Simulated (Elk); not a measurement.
## Electronic structure of magnetic Mn3Si

Aim: the bands and densities of states of Mn3Si in the lowest state of several starts.

Program: Elk 11.2.3 (patched build). Level of theory: PBE; all-electron APW+lo, Dirac cores, scalar-relativistic bands. Results are calculated unless marked as measured.

### Step 1. The structure

It takes space group Fm-3m (No. 225, cubic). Conventional cell: a = 5.722 Å, b = 5.722 Å, c = 5.722 Å, α = 90.00°, β = 90.00°, γ = 90.00°. Mn has 8 Mn at 2.48 Å and 6 Si at 2.86 Å nearest. Nearest to Mn lie 4 Si at 2.48 Å and 4 Mn at 2.48 Å. Nearest to Si lie 14 Mn at 2.48 to 2.86 Å. Farther neighbours are not listed.

### Step 2. The magnetic state

Bands and densities of states are read from a converged potential, so the magnetic state comes first.

This is the lowest of the starts that converged (ferro +++).

The last three numbers of an atom's line are a seed field in its sphere. It points against the wanted moment and shrinks by the factor reducebf each loop.

Contents of elk.in:

```
tasks
  0
  33
  73

xctype
  20

rgkmax
  7.0

nempty
  12

swidth
  0.003675

reducebf
  0.5

epsengy
  1e-05

maxscl
  100

lmaxi
  3

spinpol
  .true.

sppath
  './'

avec
  0.00000000000 5.40650644255 5.40650644255
  5.40650644255 0.00000000000 5.40650644255
  5.40650644255 5.40650644255 0.00000000000

atoms
  2
  'Mn.in'
  3
  0.5000000000 0.5000000000 0.5000000000   0.000000 0.000000 -0.175000
  0.2500000000 0.2500000000 0.2500000000   0.000000 0.000000 -0.175000
  0.7500000000 0.7500000000 0.7500000000   0.000000 0.000000 -0.175000
  'Si.in'
  1
  0.0000000000 0.0000000000 0.0000000000   0.000000 0.000000 0.000000

ngridk
  10 10 10

plot3d
  0 0 0
  1 0 0
  0 1 0
  0 0 1
  21 21 21
```

Launch:

```
$ OMP_NUM_THREADS=4 elk
```

Numbers of over 12 decimals in the logs are rounded to 6 here.

What it wrote:

```text
Warning(gndstate): core states of species 2 leak from the muffin-tin :   0.1349072853E-02

--- INFO.OUT ---
┌─────────────────────────┐
│ Elk code version 11.2.3 │
└─────────────────────────┘

All units are atomic (Hartree, Bohr, etc.)

┌─────────────────────────────────────────────────┐
│ Ground-state run starting from atomic densities │
└─────────────────────────────────────────────────┘

Lattice vectors :
   0.000000000       5.406506443       5.406506443
   5.406506443       0.000000000       5.406506443
   5.406506443       5.406506443       0.000000000

Species : 1 (Mn)
 parameters loaded from : Mn.in
 name : manganese
 nuclear charge    :   -25.00000000
 electronic charge :    25.00000000
 atomic mass :    100145.9370
 muffin-tin radius :    2.316085962
 number of radial points in muffin-tin :    993
 inner part over the whole radius :   0.9902244199E-02
 number on inner part of muffin-tin    :    699
 approximate nuclear radius :   0.7074591925E-04
 number of mesh points to nuclear radius :    331
 atomic positions (lattice), magnetic fields (Cartesian) :
  1 :   0.50000000  0.50000000  0.50000000    0.00000000  0.00000000 -0.17500000
  2 :   0.25000000  0.25000000  0.25000000    0.00000000  0.00000000 -0.17500000
  3 :  -0.25000000 -0.25000000 -0.25000000    0.00000000  0.00000000 -0.17500000

Species : 2 (Si)
 parameters loaded from : Si.in
 name : silicon
 nuclear charge    :   -14.00000000
 electronic charge :    14.00000000
 atomic mass :    51196.73458
 muffin-tin radius :    2.200000000
 number of radial points in muffin-tin :    793
 inner part over the whole radius :   0.9899632250E-02
 number on inner part of muffin-tin    :    553
 approximate nuclear radius :   0.5963282101E-04
 number of mesh points to nuclear radius :    246
 atomic positions (lattice), magnetic fields (Cartesian) :
  1 :   0.00000000  0.00000000  0.00000000    0.00000000  0.00000000  0.00000000

Total number of atoms per unit cell :    4
Total muffin-tin volume :    200.7277542
 ratio of muffin-tin to unit cell volume :   0.6350782736

Spin treatment :
 spin-polarised
 global magnetic field (Cartesian) :    0.000000000       0.000000000       0.000000000
 collinear magnetisation in z-direction

Number of Bravais lattice symmetries :   48
Number of crystal symmetries         :   48
Crystal has inversion symmetry
Real symmetric eigensolver will be used

k-point grid :     10    10    10
k-point offset :    0.000000000       0.000000000       0.000000000
k-point set is reduced with full crystal symmetry group
Total number of k-points :       47

Muffin-tin radius times maximum |G+k| :    7.000000000
 using average radius
Maximum |G+k| for APW functions       :    3.060692030
Maximum (1/2)|G+k|²                   :    4.683917850
Maximum |G| for potential and density :    12.00000000
Constant for pseudocharge density :    7
 order of it for each species :   14  14
 order of it for pair densities of each species (exact exchange by exxq0 0: 14) :   10   9
Radial integration step length :    1

G-vector grid sizes :     30    30    30
Number of G-vectors :     9257

Maximum angular momentum used for
 APW functions            :    8
 outer part of muffin-tin :    6
 inner part of muffin-tin :    3

Number of empty states         :     48
Total number of valence states :    146
Total number of core states    :     40

Third-order local-orbitals added for an l without core states : T
Total number of local-orbitals :     73

Exchange-correlation functional :     20     0     0
 Perdew-Burke-Ernzerhof, Phys. Rev. Lett. 77, 3865 (1996)
 gradient requirement :    1
 generalised gradient approximation (GGA)

Smearing type :    3
 Fermi-Dirac
Smearing width :   0.3675000000E-02
Effective electronic temperature (K) :    1160.473216

Mixing type :    3
 Broyden mixing, J. Phys. A: Math. Gen. 17, L317 (1984)

Kohn-Sham potential initialised from atomic data

┌──────────────────────────────┐
│ Self-consistent loop started │
└──────────────────────────────┘

┌─────────────────┐
│ Loop number : 1 │
└─────────────────┘

Energies :
 Fermi                       :     0.270211
 sum of occupied eigenvalues :     -2177.2129823904
 electron kinetic            :      3805.8934812988
 core electron kinetic       :      3447.6441697577
 Coulomb                     :     -7394.8813459788
 Coulomb potential           :     -5750.2414896649
 nuclear-nuclear             :     -681.94586075912
 electron-nuclear            :     -7701.3596908227
 Hartree                     :      988.42420560296
 Madelung                    :     -4519.7606011464
 xc potential                :     -232.58265574238
 xc effective B-field        :    -0.240892
 external B-field            :      0.000000
 exchange                    :     -173.58703374022
 correlation                 :     -4.034022
 electron entropic           :    -0.77913624700188E-02
 total energy                :     -3766.6167119161
 (external B-field energy excluded from total)

Density of states at Fermi energy :    181.4129679
 (states/Hartree/unit cell)

Estimated indirect band gap :   0.2939282735E-03
 from k-point 43 to k-point 11
Estimated direct band gap   :   0.1215804280E-02
 at k-point 16

Charges :
 core                        :    40.00000000
 valence                     :    49.00000000
 interstitial                :    5.069581502
 muffin-tins (core leakage)
  species : 1 (Mn)
   atom 1                    :    24.15721478     ( -0.2226275431E-06)
   atom 2                    :    23.76377574     ( -0.2226274347E-06)
   atom 3                    :    23.76377574     ( -0.2226274347E-06)
  species : 2 (Si)
   atom 1                    :    12.24565224     (  0.1456774373E-02)
 total in muffin-tins        :    83.93041850
 total calculated charge     :    88.99784504
 total charge                :    89.00000000
 error                       :   0.2154964551E-02

Moments :
 interstitial                :   0.1645745956E-01
 muffin-tins
  species : 1 (Mn)
   atom 1                    :    2.047329771
   atom 2                    :    1.951154116
   atom 3                    :    1.951154116
  species : 2 (Si)
   atom 1                    :  -0.7061371904E-01
 total in muffin-tins        :    5.879024284
 total moment                :    5.895481743

[... earlier loops left out ...]

┌──────────────────┐
│ Loop number : 43 │
└──────────────────┘

Energies :
 Fermi                       :     0.374525
 sum of occupied eigenvalues :     -2169.8905916855
 electron kinetic            :      3810.1065050894
 core electron kinetic       :      3447.6401912383
 Coulomb                     :     -7398.2538435107
 Coulomb potential           :     -5749.3091247047
 nuclear-nuclear             :     -681.94586075912
 electron-nuclear            :     -7709.0332594694
 Hartree                     :      992.72527671787
 Madelung                    :     -4523.5992811583
 xc potential                :     -230.51428212370
 xc effective B-field        :    -0.173691
 external B-field            :      0.000000
 exchange                    :     -173.85513809469
 correlation                 :     -4.034843
 electron entropic           :    -0.35264990765401E-02
 total energy                :     -3766.0408460201
 (external B-field energy excluded from total)

Density of states at Fermi energy :    75.83218424
 (states/Hartree/unit cell)

Estimated indirect band gap :   0.4363718825E-03
 from k-point 14 to k-point 38
Estimated direct band gap   :   0.2578728607E-02
 at k-point 4

Charges :
 core                        :    40.00000000
 valence                     :    49.00000000
 interstitial                :    4.912399706
 muffin-tins (core leakage)
  species : 1 (Mn)
   atom 1                    :    23.85530175     ( -0.2226274933E-06)
   atom 2                    :    23.94675665     ( -0.2226274454E-06)
   atom 3                    :    23.94675665     ( -0.2226274454E-06)
  species : 2 (Si)
   atom 1                    :    12.33878525     (  0.1349072853E-02)
 total in muffin-tins        :    84.08760029
 total calculated charge     :    88.99802305
 total charge                :    89.00000000
 error                       :   0.1976946740E-02

Moments :
 interstitial                :   0.2756204140E-01
 muffin-tins
  species : 1 (Mn)
   atom 1                    :    2.621075125
   atom 2                    :  -0.8308203679
   atom 3                    :  -0.8308203679
  species : 2 (Si)
   atom 1                    :   0.4176776881E-01
 total in muffin-tins        :    1.001202158
 total moment                :    1.028764199

┌──────────────────────────────┐
│ Self-consistent loop stopped │
└──────────────────────────────┘

Warning : core states of species 2 leak from the muffin-tin :   0.1349072853E-02

Wrote STATE.OUT
```

Elapsed: 13 min, on 4 threads of Arm Neoverse N1, shared host; peak memory 0.52 GiB.

Spin moment in the muffin-tin sphere by atom:

| atom | spin moment in the muffin-tin sphere (μB) |
| --- | --- |
| Mn1 | 2.62 |
| Mn2 | -0.83 |
| Mn3 | -0.83 |
| Si4 | 0.04 |

This step gave:

| Item | Value |
| --- | --- |
| density of states at the Fermi level | 2.787 states/eV/cell |
| moment between the spheres | 0.02756 μB |
| magnetization | 1.029 μB |
| final state | ferrimagnetic |

On 2 Mn atoms the moment turned against its typed sign.

### Step 3. Bands and density of states

The potential is kept. Point names follow a standard table for this cell's lattice and can differ from other conventions. The density of states is interpolated from the levels on the mesh (so its value at the Fermi level can differ from the smeared one of the ground-state run), and the bands are solved anew along a path of special points.

Contents of elk.in:

```
tasks
  10
  20
  15

xctype
  20

rgkmax
  7.0

nempty
  12

swidth
  0.003675

reducebf
  0.5

epsengy
  1e-05

maxscl
  100

lmaxi
  3

spinpol
  .true.

sppath
  './'

avec
  0.00000000000 5.40650644255 5.40650644255
  5.40650644255 0.00000000000 5.40650644255
  5.40650644255 5.40650644255 0.00000000000

atoms
  2
  'Mn.in'
  3
  0.5000000000 0.5000000000 0.5000000000   0.000000 0.000000 -0.000175
  0.2500000000 0.2500000000 0.2500000000   0.000000 0.000000 -0.000175
  0.7500000000 0.7500000000 0.7500000000   0.000000 0.000000 -0.000175
  'Si.in'
  1
  0.0000000000 0.0000000000 0.0000000000   0.000000 0.000000 0.000000

ngridk
  10 10 10

wplot
  300 60 1
  -0.35000 0.25000

plot1d
  7 84
  0.00000000 0.00000000 0.00000000
  0.50000000 0.00000000 0.50000000
  0.62500000 0.25000000 0.62500000
  0.37500000 0.37500000 0.75000000
  0.00000000 0.00000000 0.00000000
  0.50000000 0.50000000 0.50000000
  0.50000000 0.25000000 0.75000000
```

Launch:

```
$ OMP_NUM_THREADS=4 elk
```

What it wrote:

```text
┌─────────────────────────────────┐
│ Elk code version 11.2.3 started │
└─────────────────────────────────┘

Info(readinput): the functional depends on the density's gradient
 muffin-tin radial points multiplied by    2.00000
 (not where nrmtscf is given)

┌───────────────────┐
│ Current task : 10 │
└───────────────────┘
Info(checkmt): changed muffin-tin radius of species 1 (Mn) from   2.4000 to   2.3161

Info(writedos):
 Total density of states written to TDOS.OUT

 Partial density of states written to PDOS_Sss_Aaaaa.OUT
 for all species and atoms

 Spin-quantisation axis :    0.000000000       0.000000000       1.000000000

 Eigenvalues of a random matrix symmetrised with the site
 symmetries in the Yₗₘ basis written to ELMIREP.OUT for all
 species and atoms. Degenerate eigenvalues correspond to
 irreducible representations of each site symmetry group

 Interstitial density of states written to IDOS.OUT

 Fermi energy is at zero in plots

 DOS units are states/Hartree/unit cell

┌───────────────────┐
│ Current task : 20 │
└───────────────────┘

Info(bandstr):
 Band structure plot written to BAND.OUT

 Fermi energy is at zero in plot

 Vertex location lines written to BANDLINES.OUT

┌───────────────────┐
│ Current task : 15 │
└───────────────────┘

Info(writelsj):
 muffin-tin L, S and J expectation values written to LSJ.OUT

┌──────────────────┐
│ Elk code stopped │
└──────────────────┘
```

Wall time 6.6 min (4 threads); peak memory 0.58 GiB.

The electronic bands at the labelled points (eV, zero at the Fermi level; # counts the bands kept):

| point | up #11 | up #12 | up #13 | up #14 | down #10 | down #11 | down #12 | down #13 |
| --- | --- | --- | --- | --- | --- | --- | --- | --- |
| Γ | -0.16 | 0.76 | 0.76 | 0.76 | 0.01 | 0.01 | 0.01 | 0.76 |
| halfway | -0.34 | -0.03 | -0.03 | 0.22 | -0.92 | -0.92 | -0.41 | 0.76 |
| X | -1.07 | -0.18 | -0.17 | 0.14 | -0.85 | -0.85 | -0.21 | 0.56 |
| 0.43 of the way | -1.01 | -0.40 | -0.25 | 0.27 | -0.95 | -0.94 | -0.34 | 0.69 |
| U | -0.89 | -0.75 | -0.51 | 0.00 | -1.25 | -1.11 | -0.79 | 0.87 |
| 0.45 of the way | -0.99 | -0.52 | -0.49 | 0.02 | -1.42 | -1.15 | -0.84 | 0.97 |
| K | -0.89 | -0.75 | -0.51 | 0.00 | -1.25 | -1.11 | -0.79 | 0.87 |
| 0.47 of the way | -0.35 | -0.21 | -0.12 | 0.21 | -1.15 | -0.77 | -0.70 | 0.82 |
| Γ | -0.16 | 0.76 | 0.76 | 0.76 | 0.01 | 0.01 | 0.01 | 0.76 |
| 0.47 of the way | -0.26 | 0.16 | 0.26 | 0.26 | -0.72 | -0.57 | -0.57 | 0.97 |
| L | -0.48 | -0.48 | -0.31 | -0.31 | -1.22 | -1.20 | -1.19 | 0.91 |
| 0.54 of the way | -0.89 | -0.65 | -0.46 | -0.08 | -1.31 | -1.30 | -0.91 | 0.93 |
| W | -1.07 | -0.51 | -0.28 | 0.16 | -1.53 | -1.02 | -0.79 | 0.96 |

The density of states has structure finer than the step of the table below, so its rows give means over 0.5 eV, whole bins alone (the curve runs from -9.52 to 6.75 eV). Peaks (eV: height): up -3.16: 2.91, -2.67: 7.09, -0.38: 5.21, 0.87: 3.85; down -2.18: 5.09, -1.14: 5.05, 0.93: 6.48, 1.63: 5.27; Mn1 d up -4.14: 0.735, -2.67: 4.04, -0.38: 1.53, 0.87: 0.695; Mn1 d down -2.18: 0.950, -1.74: 1.20, 0.93: 2.18, 1.63: 3.23; Si4 p up -5.82: 0.281, -4.14: 0.329, -2.61: 0.148, -0.38: 0.132.

Table of density of states by energy, zero at the Fermi level; means over each step; values in states/eV/cell:

| energy (eV) | up | down | Mn1 d up | Mn1 d down | Si4 p up | Si4 p down |
| --- | --- | --- | --- | --- | --- | --- |
| -9.0 | 0.775 | 0.709 | 0.0183 | 0.00874 | 0.00364 | 0.00370 |
| -8.5 | 0.462 | 0.560 | 0.0221 | 0.0150 | 7.1e-4 | 0.00113 |
| -8.0 | 0 | 0 | 0 | 0 | 0 | 0 |
| -7.5 | 0 | 0 | 0 | 0 | 0 | 0 |
| -7.0 | 0 | 0 | 0 | 0 | 0 | 0 |
| -6.5 | 0.0809 | 0.0233 | 0.00366 | 6.0e-4 | 0.0120 | 0.00361 |
| -6.0 | 1.02 | 0.771 | 0.0683 | 0.0220 | 0.152 | 0.119 |
| -5.5 | 0.651 | 0.917 | 0.0604 | 0.0326 | 0.0946 | 0.139 |
| -5.0 | 0.633 | 0.462 | 0.0938 | 0.0235 | 0.0918 | 0.0709 |
| -4.5 | 1.35 | 0.762 | 0.352 | 0.0569 | 0.181 | 0.122 |
| -4.0 | 1.87 | 1.90 | 0.521 | 0.148 | 0.245 | 0.315 |
| -3.5 | 0.884 | 1.19 | 0.203 | 0.0783 | 0.0677 | 0.170 |
| -3.0 | 2.28 | 1.90 | 0.868 | 0.153 | 0.0620 | 0.0878 |
| -2.5 | 4.57 | 1.70 | 2.50 | 0.228 | 0.112 | 0.0369 |
| -2.0 | 1.58 | 3.40 | 0.551 | 0.710 | 0.0517 | 0.0416 |
| -1.5 | 1.24 | 3.94 | 0.316 | 0.826 | 0.0237 | 0.0386 |
| -1.0 | 1.94 | 3.48 | 0.518 | 0.146 | 0.0263 | 0.0288 |
| -0.5 | 4.54 | 1.50 | 1.31 | 0.0316 | 0.0967 | 0.00743 |
| 0.0 | 2.80 | 0.0572 | 0.341 | 0.00389 | 0.0381 | 3.3e-4 |
| 0.5 | 1.92 | 0.165 | 0.298 | 0.0337 | 0.0212 | 9.0e-4 |
| 1.0 | 3.37 | 4.92 | 0.553 | 1.68 | 0.0247 | 0.0635 |
| 1.5 | 1.39 | 4.11 | 0.169 | 2.32 | 0.0347 | 0.0576 |
| 2.0 | 1.30 | 1.78 | 0.106 | 1.05 | 0.0672 | 0.0471 |
| 2.5 | 0.895 | 1.02 | 0.0909 | 0.448 | 0.0646 | 0.0568 |
| 3.0 | 0.724 | 0.842 | 0.0753 | 0.288 | 0.0658 | 0.0656 |
| 3.5 | 0.566 | 0.635 | 0.0549 | 0.172 | 0.0631 | 0.0658 |
| 4.0 | 0.311 | 0.432 | 0.0329 | 0.102 | 0.0504 | 0.0739 |
| 4.5 | 0.289 | 0.310 | 0.0161 | 0.0332 | 0.0432 | 0.0419 |
| 5.0 | 0.968 | 1.16 | 0.0200 | 0.0638 | 0.0390 | 0.0529 |
| 5.5 | 0.717 | 0.543 | 0.0177 | 0.0270 | 0.0152 | 0.0188 |
| 6.0 | 0.798 | 0.477 | 0.0580 | 0.0404 | 0.0656 | 0.0440 |

### Step 4. Results

* state: ferrimagnetic
* largest moment: 2.62 μB

Right at the Fermi level (the table gives means over its steps) the density of states is 2.5 states/eV a cell for spin up and 0.0048 for spin down. Within the window shown, the centres of the Mn1 d states of the two spins lie 2.3 eV apart, a rough measure of the splitting of the spins. The state is the lowest of the starts that converged; no opposed start was among them. These are Kohn–Sham levels without spin–orbit coupling.

[Logs and program files are shortened in this print: banners, set-up blocks, solver, clock and traceback lines can be left out without a mark of their own.]

[Logs are printed without paths, hosts, clocks, repeated set-up lines and the standing remarks that a program may print on its own settings, such as how far it seeks lower states.]

[Hosts, paths, dates, database ids (printed as entryN), source tags and the programs' standing remarks are cut or masked in the printed files.]

[Where a cell is said to come from a database of computed structures, the database is the Materials Project.]
